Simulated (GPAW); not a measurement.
The O K edge of atom 3 in Ti2O (P-3m1), with 6 Ti at 2.14 Å (octahedral, site symmetry -3m), was computed in 2 ways: excited-electron core hole (neutral cell) and no core hole. Program and functional: GPAW, LDA, Gaussian full width 0.9 eV up to 4 eV, rising linearly to 3.5 eV at 25 eV; cells of 3 and 12 atoms (the run without a hole in the smaller).

Each run is counted from its own lowest empty level or Fermi level and scaled to a mean of 1 over its first 20 eV.

```tsv
E (eV)	run 1	run 2
-2.0	0.00	0.00
-1.5	0.00	0.00
-1.0	0.00	0.00
-0.5	0.03	0.09
0.0	0.21	0.73
0.5	0.74	2.12
1.0	1.72	2.89
1.5	2.26	2.13
2.0	1.93	1.46
2.5	1.71	1.46
3.0	1.70	1.48
3.5	1.81	1.38
4.0	1.80	0.92
4.5	1.14	0.63
5.0	0.78	0.70
5.5	0.77	0.81
6.0	0.81	0.95
6.5	0.95	1.06
7.0	1.04	1.02
7.5	1.04	0.91
8.0	0.91	0.75
8.5	0.70	0.59
9.0	0.54	0.57
9.5	0.51	0.74
10.0	0.62	1.12
10.5	0.88	1.55
11.0	1.25	1.77
11.5	1.56	1.65
12.0	1.62	1.36
12.5	1.47	1.08
13.0	1.27	0.88
13.5	1.09	0.74
14.0	0.93	0.62
14.5	0.75	0.53
15.0	0.61	0.48
15.5	0.52	0.46
16.0	0.49	0.46
16.5	0.48	0.48
17.0	0.49	0.51
17.5	0.50	0.54
18.0	0.51	0.58
18.5	0.53	0.60
19.0	0.53	0.61
19.5	0.52	0.61
20.0	0.50	0.61
20.5	0.49	0.61
21.0	0.48	0.62
21.5	0.49	0.65
22.0	0.51	0.68
22.5	0.54	0.71
23.0	0.57	0.74
23.5	0.60	0.77
24.0	0.62	0.80
24.5	0.63	0.82
25.0	0.65	0.86
25.5	0.66	0.90
26.0	0.68	0.96
26.5	0.72	1.03
27.0	0.76	1.09
27.5	0.81	1.14
28.0	0.85	1.16
28.5	0.88	1.16
29.0	0.90	1.12
29.5	0.90	1.07
30.0	0.90	1.02
30.5	0.89	0.97
31.0	0.88	0.93
31.5	0.87	0.90
32.0	0.86	0.90
```

**Question.** Which run is which?

Run 1: no core hole (area from −2 to 6 eV 8.5, main maxima 1.5 eV (2.26), 3.8 eV (1.89), 7.2 eV (1.05) and 11.8 eV (1.63)). Run 2: excited-electron core hole (neutral cell) (area from −2 to 6 eV 8.6, main maxima 1.0 eV (2.89), 6.6 eV (1.07) and 11.1 eV (1.77)). With each curve scaled to its own mean, the area from −2 to 6 eV with the hole is 8.6 against 8.5, and the centre of weight from −1 to 20 eV moves by -0.3 eV (first and strongest maxima below 20 eV: 1.5 eV (2.26), 3.8 eV (1.89) and 11.8 eV (1.63) without the hole, 1.0 eV (2.89), 6.6 eV (1.07) and 11.1 eV (1.77) with it); the shape changes all the same, by 37 % r.m.s.

Wall times of the underlying runs (GPAW, LDA, Ti2O, cutoff 500 eV), all on 4 MPI ranks of Intel Xeon Platinum 8375C at 2.90GHz (Ice Lake), shared host:

| run | atoms | k-mesh | spectrum's k-mesh | empty bands | core hole | wall time |
| --- | --- | --- | --- | --- | --- | --- |
| SCF | 3 | 10×10×5 | – | – | – | 12 s |
| core-level spectrum | 3 | 13×13×7 | 9×9×5 | 34 | – | 53 s |
| core-level spectrum | 12 | 4×4×4 | 5×5×5 | 126 | XCH | 2.2 min |

[Banner, clock and machine lines of the logs are left out without a mark of their own.]

[Logs are printed without paths, hosts, clocks, repeated set-up lines and the standing remarks that a program may print on its own settings, such as how far it seeks lower states.]

[Hosts, paths, dates, database ids (printed as entryN), source tags and the programs' standing remarks are cut or masked in the printed files.]

[Lists of maxima count a maximum above −3 eV only where it reaches 4 % of the highest in the window and stands out from its surroundings by 2 % of it (1.5 % where it reaches 55 %); shoulders and weaker maxima are passed over, and of the rest the first, up to two pre-edge ones and the few strongest are named.]
